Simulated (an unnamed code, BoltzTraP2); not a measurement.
## Strain and the band edges of CaC2

What does a small strain do to the gap and valleys of CaC2? The cell was relaxed beforehand at this level; its volume lies 8.4 % under that of the starting entry.

Method: DFT LDA, scalar-relativistic, plane waves, PAW, in the unnamed code.

**1. Starting point**

It takes space group R-3m (No. 166, trigonal). Conventional cell: a = 3.770 Å, b = 3.770 Å, c = 11.558 Å, α = 90.00°, β = 90.00°, γ = 120.00°. Nearest to Ca lie 6 C at 2.54 Å. C has 1 C at 1.25 Å and 3 Ca at 2.54 Å nearest. Farther neighbours are not listed.

**2. Tight relaxation**

The runs that follow take small differences, which need a base closer to rest than an ordinary relaxation gives.

input.yaml

```yaml
crystal:
  lattice:
    - [1.8851418929, 1.0883873417, 3.8525104603]
    - [-1.8851418929, 1.0883873417, 3.8525104603]
    - [0.0, -2.1767741963, 3.8525105979]
  atoms:
    - { symbol: Ca, position: [1.0, 0.0, 0.0] }
    - { symbol: C, position: [0.5538702774, 0.5538702774, 0.5538702774] }
    - { symbol: C, position: [0.4461297226, 0.4461297226, 0.4461297226] }
kpoints:
  mp_grid: { grid: [9, 9, 9] }
hamiltonian:
  xc: lda
scf:
  occupations: { method: fixed }
output:
  forces: true
  stress: true
  eigenvalues: true
relax:
  adjacent_minimum: "off"
  f_tol: 0.001
  max_steps: 60
  cell: { stress_tol: 0.01 }
```

On the command line:

```
> dft run input.yaml --threads 2 --pin off --max-ram 5120MiB --backend cpu --events-out ev --progress --plain --runs-dir out
```

Numbers of over 12 decimals in the logs are rounded to 6 here.

Log:

```text
Engine: dft, aarch64-unknown-linux-gnu
Pseudopotentials: kind: paw
Pseudopotential: Ca, paw, valence charge 10, recommended cutoff 420 eV (normal), Ca.paw
Pseudopotential: C, paw, valence charge 4, recommended cutoff 420 eV (normal), C.paw
Functional definition: SPW92
  exchange = slater_x
  correlation = pw_c
Crystal: 3 atoms, lattice volume = 47.427 Å³
Basis set: ecut = 420 eV, 925 PW (Γ)
[...]
F+E_penalty+E_count = -2258.18747649 eV   max|allowed force component| = 3.426e-4 eV/Å   (the final SCF, on the basis selected at the relaxed cell)
  cell:  # Å, volume = 47.4267 Å³
    - [1.885142, 1.088387, 3.852510]
    - [-1.885142, 1.088387, 3.852510]
    - [0.0, -2.176774, 3.852511]
  atoms:
    - { symbol: Ca, position: [1.0, 0.0, 0.0] }
    - { symbol: C, position: [0.553870, 0.553870, 0.5538702774] }
    - { symbol: C, position: [0.4461297226, 0.4461297226, 0.4461297226] }
[key lines of the parts left out:]
SCF converged after 6 iterations
Free energy (F): -2258.187476 eV
Fermi energy:    4.707958 eV
P = ⅓ Tr σ = -0.0000 GPa (-0.000 kbar)
```

Run time: 3.9 s. Hardware: 2 threads of Arm Neoverse V1, shared host; peak memory 0.33 GiB; 7.4 s of CPU time.

Little changed from the start: no atom moved by 0.005 Å and no cell edge by 0.1 %.

This step gave:

| Property | Result |
| --- | --- |
| free energy | -2258.1875 eV |
| pressure | -1.59e-6 GPa |
| energy per atom | -752.7292 eV |
| volume per atom | 15.81 Å³ |
| VBM k | 0.4444, 0.4444, 0.4444 |
| CBM k | 0, 0.4444, 0.4444 |
| gap on the ground-state mesh | 2.529 eV |
| direct gap on the ground-state mesh | 3.796 eV |

**3. Curvature at the band edges**

Central differences along 13 directions give the curvature at each extremum. Two step lengths are used, which the caption names.

input.yaml, the sections that differ from step 2:

```yaml
scf:
  occupations: { method: gaussian, width: 0.01 }
  n_extra_bands: 9
output:
  eigenvalues: true
  eigenstates:
    kpoints:
      - [4.398e-06, 0.499996672, 0.499996672]
      - [0.002404635, 0.497596435, 0.499996672]
      - [0.001390176, 0.50138245, 0.497225117]
      - [0.004909566, 0.50490184, 0.504901841]
      - [0.002681515, 0.499279341, 0.498036886]
      - [0.000721729, 0.497319555, 0.501956457]
      - [0.0051701, 0.501767926, 0.50346515]
      - [-0.001766856, 0.49483097, 0.496528194]
      [... 151 more points cut here ...]
checkpoint:
  read: start.run
  write: ck
  compress: false
  write_wavefunctions: false
  write_every: 100000
# crystal, kpoints, hamiltonian: as in step 2
# relax: removed
```

Log:

```text
[...]
Crystal: 3 atoms, lattice volume = 47.427 Å³
Basis set: ecut = 420 eV, 925 PW (Γ)
Bands: 18, of which v1, the nominal top of the filled ones, is band 9 counted from 1 (8 counted from 0)
Symmetry: 12 space group operations
[...]
k-points: 85 of 729
[...]
--- Band table (eV; the first three rows and the last of 85) ---
  k-point 0: bands = [... 5 lower, 1.7083, 2.0478, 3.8586, 3.8586, 7.6544, 7.6544, 8.9556, 10.3218, ... 5 higher]
  k-point 1: bands = [... 5 lower, 1.5453, 2.1296, 3.6721, 3.7378, 7.8042, 7.8436, 9.2259, 10.2968, ... 5 higher]
  k-point 2: bands = [... 5 lower, 1.2270, 2.1606, 3.3790, 3.4639, 8.1859, 8.3603, 9.7917, 10.4647, ... 5 higher]
  k-point 84: bands = [... 5 lower, -0.4371, 2.9332, 3.0589, 4.6411, 9.9955, 10.4715, 10.5243, 10.8095, ... 5 higher]
[key lines of the parts left out:]
SCF converged after 7 iterations
Free energy (F): -2258.187476 eV
Fermi energy:    5.972243 eV
```

Elapsed: 4.3 s, on 2 threads; peak memory 0.33 GiB.

Numbers from this step:

```
gap                             : 2.405 eV
least direct gap at the extrema : 3.796 eV
```

Principal masses from central differences at 0.008 and 0.03 1/Å; none where several bands meet, where no mass tensor could be fitted or where the gap at the point is too small for a parabola. Band extrema:

| band | point | k1 | k2 | k3 | valleys in the zone | degeneracy | E - E_VBM (eV) | direct gap there (eV) | m1 (m_e) | m2 (m_e) | m3 (m_e) | DOS mass of one valley (m_e) | conductivity mass (m_e) | non-parabolicity (1/eV) |
| --- | --- | --- | --- | --- | --- | --- | --- | --- | --- | --- | --- | --- | --- | --- |
| conduction | F | 0 | 0.5 | 0.5 | 3 | 1 | 2.405 | 3.844 | 0.62 | 0.8 | 1.11 | 0.819 | 0.796 | - |
| conduction | Γ | 0 | 0 | 0 | 1 | 2 | 2.893 | 3.796 | - | - | - | - | - | - |
| valence | T | 0.5 | 0.5 | 0.5 | 1 | 1 | 0 | 5.708 | 0.331 | 0.523 | 0.527 | 0.45 | 0.439 | - |

The refined gap is 2.405 eV, 124 meV under the value on the ground-state mesh, which misses an extremum.

**4. Strained cell: uniform, +0.5 %**

Uniform scaling of the cell gives the volume potentials and the stiffness against it.

The cell differs from the one that the last finished run ended in (a 4.425 → 4.447 Å, b 4.425 → 4.447 Å, c 4.425 → 4.447 Å).

input.yaml

```yaml
crystal:
  lattice:
    - [1.8945676024, 1.0938292784, 3.8717730126]
    - [-1.8945676024, 1.0938292784, 3.8717730126]
    - [0.0, -2.1876580673, 3.8717731509]
  atoms:
    - { symbol: Ca, position: [1.0, 0.0, 0.0] }
    - { symbol: C, position: [0.5538702774, 0.5538702774, 0.5538702774] }
    - { symbol: C, position: [0.4461297226, 0.4461297226, 0.4461297226] }
kpoints:
  mp_grid: { grid: [6, 6, 6] }
hamiltonian:
  xc: lda
scf:
  occupations: { method: gaussian, width: 0.01 }
  n_extra_bands: 7
output:
  forces: true
  stress: true
  eigenvalues: true
  eigenstates:
    kpoints:
      - [-4.398e-06, 0.5, 0.5]
      - [0.5, -4.398e-06, 0.5]
      - [0.5, 0.5, -4.398e-06]
      - [0.0, 0.0, 0.0]
      - [-0.499979813, -0.499979813, -0.499979813]
  write_potential: true
  volumetric_format: npy
relax:
  adjacent_minimum: "off"
  f_tol: 0.002
  max_steps: 30
```

Log:

```text
[...]
k-point 31: bands = [... 5 lower, -0.6787, 2.9456, 2.9456, 4.6049, 10.2941, 10.4074, 10.6005, 10.6005, ... 3 higher]
--- Relaxed structure (4 steps of the walk, 4 accepted, 0 SCFs on fresh bases) ---
  F+E_penalty+E_count = -2258.18519208 eV   max|allowed force component| = 5.836e-4 eV/Å
  atoms:
    - { symbol: Ca, position: [1.000000, -1.1102230246251565e-16, -5.551115123125783e-17] }
    - { symbol: C, position: [0.553642, 0.553642, 0.553642] }
    - { symbol: C, position: [0.446358, 0.446358, 0.446358] }
[key lines of the parts left out:]
SCF converged after 6 iterations
Free energy (F): -2258.185192 eV
Fermi energy:    5.822104 eV
P = ⅓ Tr σ = -0.9685 GPa (-9.685 kbar)
```

Wall time 3.2 s (2 threads); peak memory 0.3 GiB; 6.1 s of CPU time.

Step by step:

| step | energy less that of the first step (eV) | largest force component (eV/Å) |
| --- | --- | --- |
| 1 | 0.0000 | 0.4278 |
| 2 | -0.0011 | 0.0550 |
| 3 | -0.0011 | 0.0006 |
| 4 | -0.0011 | 0.0006 |

Forces are held to the 12 operations that the run works with; a distortion that breaks them can't arise in this run.

From the run's Fermi level; bands 1 to 9 are filled. Levels at the listed points:

| k1 | k2 | k3 | band 7 (eV) | band 8 (eV) | band 9 (eV) | band 10 (eV) | band 11 (eV) | band 12 (eV) |
| --- | --- | --- | --- | --- | --- | --- | --- | --- |
| 0 | 0.5 | 0.5 | -3.48 | -2.697 | -2.626 | 1.217 | 2.7 | 3.547 |
| 0.5 | 0 | 0.5 | -3.48 | -2.697 | -2.626 | 1.217 | 2.7 | 3.547 |
| 0.5 | 0.5 | 0 | -3.48 | -2.697 | -2.626 | 1.217 | 2.7 | 3.547 |
| 0 | 0 | 0 | -3.926 | -2.097 | -2.097 | 1.715 | 1.715 | 2.974 |
| -0.5 | -0.5 | -0.5 | -2.877 | -2.877 | -1.217 | 4.472 | 4.585 | 4.778 |

The pressure is -0.97 GPa.

**5. Strained cell: uniform, -0.5 %**

The opposite sign, so that central differences cancel the even orders.

The cell differs from the one that the last finished run ended in (a 4.447 → 4.403 Å, b 4.447 → 4.403 Å, c 4.447 → 4.403 Å).

input.yaml: that of step 4 with these lines changed.

```diff
@@ -2,5 +2,5 @@
   lattice:
-    - [1.8945676024, 1.0938292784, 3.8717730126]
-    - [-1.8945676024, 1.0938292784, 3.8717730126]
-    - [0.0, -2.1876580673, 3.8717731509]
+    - [1.8757161834, 1.082945405, 3.833247908]
+    - [-1.8757161834, 1.082945405, 3.833247908]
+    - [0.0, -2.1658903253, 3.8332480449]
   atoms:
```

Log:

```text
[...]
Crystal: 3 atoms, lattice volume = 46.719 Å³
Basis set: ecut = 420 eV, 919 PW (Γ)
Bands: 16, of which v1, the nominal top of the filled ones, is band 9 counted from 1 (8 counted from 0)
Symmetry: 12 space group operations
[...]
k-points: 32 of 216
[...]
k-point 31: bands = [... 5 lower, -0.4878, 3.1664, 3.1664, 4.9205, 10.6486, 10.7940, 10.9761, 10.9761, ... 3 higher]
--- Relaxed structure (4 steps of the walk, 4 accepted, 0 SCFs on fresh bases) ---
  F+E_penalty+E_count = -2258.18515591 eV   max|allowed force component| = 5.974e-4 eV/Å
  atoms:
    - { symbol: Ca, position: [1.000000, 0.0, 0.0] }
    - { symbol: C, position: [0.554099, 0.554099, 0.554099] }
    - { symbol: C, position: [0.445901, 0.445901, 0.445901] }
[key lines of the parts left out:]
SCF converged after 6 iterations
Free energy (F): -2258.185156 eV
Fermi energy:    6.107558 eV
P = ⅓ Tr σ = 1.0345 GPa (10.345 kbar)
```

It took 3.2 s on 2 threads; peak memory 0.29 GiB; 5.9 s of CPU time.

The steps of the relaxation:

| step | energy less that of the first step (eV) | largest force component (eV/Å) |
| --- | --- | --- |
| 1 | 0.0000 | 0.4452 |
| 2 | -0.0011 | 0.0508 |
| 3 | -0.0012 | 0.0006 |
| 4 | -0.0012 | 0.0006 |

The run keeps the 12 symmetry operations that it works with, so distortions that break them were not tested.

From the run's Fermi level; bands 1 to 9 are filled. Levels at the listed points:

| k1 | k2 | k3 | band 7 (eV) | band 8 (eV) | band 9 (eV) | band 10 (eV) | band 11 (eV) | band 12 (eV) |
| --- | --- | --- | --- | --- | --- | --- | --- | --- |
| 0 | 0.5 | 0.5 | -3.524 | -2.755 | -2.656 | 1.187 | 2.687 | 3.607 |
| 0.5 | 0 | 0.5 | -3.524 | -2.755 | -2.656 | 1.187 | 2.687 | 3.607 |
| 0.5 | 0.5 | 0 | -3.524 | -2.755 | -2.656 | 1.187 | 2.687 | 3.607 |
| 0 | 0 | 0 | -3.904 | -2.113 | -2.113 | 1.666 | 1.666 | 3.01 |
| -0.5 | -0.5 | -0.5 | -2.941 | -2.941 | -1.187 | 4.541 | 4.686 | 4.869 |

The pressure is 1.03 GPa.

The energy fell by 0.001 eV; the atoms end within 0.005 Å of the sites as typed.

**6. Strained cell: along x, +0.5 %**

A stretch along x gives the potentials and stresses for that axis.

input.yaml: that of step 5 with these lines changed.

```diff
@@ -2,5 +2,5 @@
   lattice:
-    - [1.8757161834, 1.082945405, 3.833247908]
-    - [-1.8757161834, 1.082945405, 3.833247908]
-    - [0.0, -2.1658903253, 3.8332480449]
+    - [1.8945676024, 1.0883873417, 3.8525104603]
+    - [-1.8945676024, 1.0883873417, 3.8525104603]
+    - [0.0, -2.1767741963, 3.8525105979]
   atoms:
```

Log:

```text
[...]
Crystal: 3 atoms, lattice volume = 47.664 Å³
Basis set: ecut = 420 eV, 933 PW (Γ)
Bands: 16, of which v1, the nominal top of the filled ones, is band 9 counted from 1 (8 counted from 0)
Symmetry: 4 space group operations
[...]
k-points: 68 of 216
[...]
k-point 67: bands = [... 5 lower, -0.6149, 3.0024, 3.0178, 4.7194, 10.3967, 10.5472, 10.7142, 10.7435, ... 3 higher]
--- Relaxed structure (3 steps of the walk, 3 accepted, 0 SCFs on fresh bases) ---
  F+E_penalty+E_count = -2258.18703095 eV   max|allowed force component| = 9.820e-5 eV/Å
  atoms:
    - { symbol: Ca, position: [1.0, 0.0, 0.0] }
    - { symbol: C, position: [0.553615, 0.553615, 0.554422] }
    - { symbol: C, position: [0.446385, 0.446385, 0.445578] }
[key lines of the parts left out:]
SCF converged after 6 iterations
Free energy (F): -2258.187031 eV
Fermi energy:    5.924606 eV
P = ⅓ Tr σ = -0.3255 GPa (-3.255 kbar)
```

Wall time 4.9 s (2 threads); peak memory 0.33 GiB.

No atom moved by 0.005 Å in the relaxation.

From the run's Fermi level; bands 1 to 9 are filled. Levels at the listed points:

| k1 | k2 | k3 | band 7 (eV) | band 8 (eV) | band 9 (eV) | band 10 (eV) | band 11 (eV) | band 12 (eV) |
| --- | --- | --- | --- | --- | --- | --- | --- | --- |
| 0 | 0.5 | 0.5 | -3.499 | -2.715 | -2.643 | 1.205 | 2.697 | 3.563 |
| 0.5 | 0 | 0.5 | -3.499 | -2.715 | -2.643 | 1.205 | 2.697 | 3.563 |
| 0.5 | 0.5 | 0 | -3.498 | -2.729 | -2.664 | 1.213 | 2.679 | 3.55 |
| 0 | 0 | 0 | -3.918 | -2.122 | -2.107 | 1.673 | 1.699 | 2.974 |
| -0.5 | -0.5 | -0.5 | -2.922 | -2.907 | -1.205 | 4.472 | 4.623 | 4.79 |

**7. Strained cell: along x, -0.5 %**

The same strain reversed: the difference of the two runs gives the linear term.

input.yaml: that of step 6 with these lines changed.

```diff
@@ -2,4 +2,4 @@
   lattice:
-    - [1.8945676024, 1.0883873417, 3.8525104603]
-    - [-1.8945676024, 1.0883873417, 3.8525104603]
+    - [1.8757161834, 1.0883873417, 3.8525104603]
+    - [-1.8757161834, 1.0883873417, 3.8525104603]
     - [0.0, -2.1767741963, 3.8525105979]
```

Log:

```text
[...]
Crystal: 3 atoms, lattice volume = 47.190 Å³
Basis set: ecut = 420 eV, 925 PW (Γ)
Bands: 16, of which v1, the nominal top of the filled ones, is band 9 counted from 1 (8 counted from 0)
Symmetry: 4 space group operations
[...]
k-points: 68 of 216
[...]
k-point 67: bands = [... 5 lower, -0.5536, 3.0927, 3.1086, 4.8033, 10.5418, 10.6496, 10.8320, 10.8605, ... 3 higher]
--- Relaxed structure (3 steps of the walk, 3 accepted, 0 SCFs on fresh bases) ---
  F+E_penalty+E_count = -2258.18704039 eV   max|allowed force component| = 3.103e-5 eV/Å
  atoms:
    - { symbol: Ca, position: [1.000000, 0.0, 5.551115123125783e-17] }
    - { symbol: C, position: [0.554154, 0.554154, 0.553261] }
    - { symbol: C, position: [0.445846, 0.445846, 0.446739] }
[key lines of the parts left out:]
SCF converged after 6 iterations
Free energy (F): -2258.187040 eV
Fermi energy:    5.998502 eV
P = ⅓ Tr σ = 0.3320 GPa (3.320 kbar)
```

Elapsed: 5.1 s, on 2 threads; peak memory 0.33 GiB; 9.9 s of CPU time.

Hardly anything moved in the relaxation; the energy changed by under 0.2 meV an atom.

From the run's Fermi level; bands 1 to 9 are filled. Levels at the listed points:

| k1 | k2 | k3 | band 7 (eV) | band 8 (eV) | band 9 (eV) | band 10 (eV) | band 11 (eV) | band 12 (eV) |
| --- | --- | --- | --- | --- | --- | --- | --- | --- |
| 0 | 0.5 | 0.5 | -3.501 | -2.732 | -2.635 | 1.204 | 2.695 | 3.595 |
| 0.5 | 0 | 0.5 | -3.501 | -2.732 | -2.635 | 1.204 | 2.695 | 3.595 |
| 0.5 | 0.5 | 0 | -3.502 | -2.717 | -2.614 | 1.195 | 2.714 | 3.608 |
| 0 | 0 | 0 | -3.909 | -2.098 | -2.083 | 1.687 | 1.714 | 3.015 |
| -0.5 | -0.5 | -0.5 | -2.906 | -2.89 | -1.195 | 4.543 | 4.651 | 4.833 |

**8. Strained cell: along z, +0.5 %**

A stretch along z gives the potentials and stresses for that axis.

The cell differs from the one that the last finished run ended in (a 4.421 → 4.442 Å, b 4.421 → 4.442 Å, c 4.425 → 4.442 Å).

input.yaml: that of step 7 with these lines changed.

```diff
@@ -2,5 +2,5 @@
   lattice:
-    - [1.8757161834, 1.0883873417, 3.8525104603]
-    - [-1.8757161834, 1.0883873417, 3.8525104603]
-    - [0.0, -2.1767741963, 3.8525105979]
+    - [1.8851418929, 1.0883873417, 3.8717730126]
+    - [-1.8851418929, 1.0883873417, 3.8717730126]
+    - [0.0, -2.1767741963, 3.8717731509]
   atoms:
```

Log:

```text
[...]
Crystal: 3 atoms, lattice volume = 47.664 Å³
Basis set: ecut = 420 eV, 931 PW (Γ)
Bands: 16, of which v1, the nominal top of the filled ones, is band 9 counted from 1 (8 counted from 0)
Symmetry: 12 space group operations
[...]
k-points: 32 of 216
[...]
k-point 31: bands = [... 5 lower, -0.6184, 3.0351, 3.0351, 4.6868, 10.4380, 10.5086, 10.7167, 10.7167, ... 3 higher]
--- Relaxed structure (4 steps of the walk, 4 accepted, 0 SCFs on fresh bases) ---
  F+E_penalty+E_count = -2258.18703520 eV   max|allowed force component| = 7.080e-4 eV/Å
  atoms:
    - { symbol: Ca, position: [1.0, -5.551115123125783e-17, -5.551115123125783e-17] }
    - { symbol: C, position: [0.553615, 0.553615, 0.553615] }
    - { symbol: C, position: [0.446385, 0.446385, 0.446385] }
[key lines of the parts left out:]
SCF converged after 6 iterations
Free energy (F): -2258.187035 eV
Fermi energy:    5.896263 eV
P = ⅓ Tr σ = -0.3408 GPa (-3.408 kbar)
```

Elapsed: 3.3 s, on 2 threads; peak memory 0.3 GiB; 6.3 s of CPU time.

(Continued in part 2 of 2.)

[Launcher and loader lines and one remark on files are left out of these logs.]

[Logs are printed without paths, hosts, clocks, repeated set-up lines and the standing remarks that a program may print on its own settings, such as how far it seeks lower states.]

[Hosts, paths, dates, database ids (printed as entryN), source tags and the programs' standing remarks are cut or masked in the printed files.]
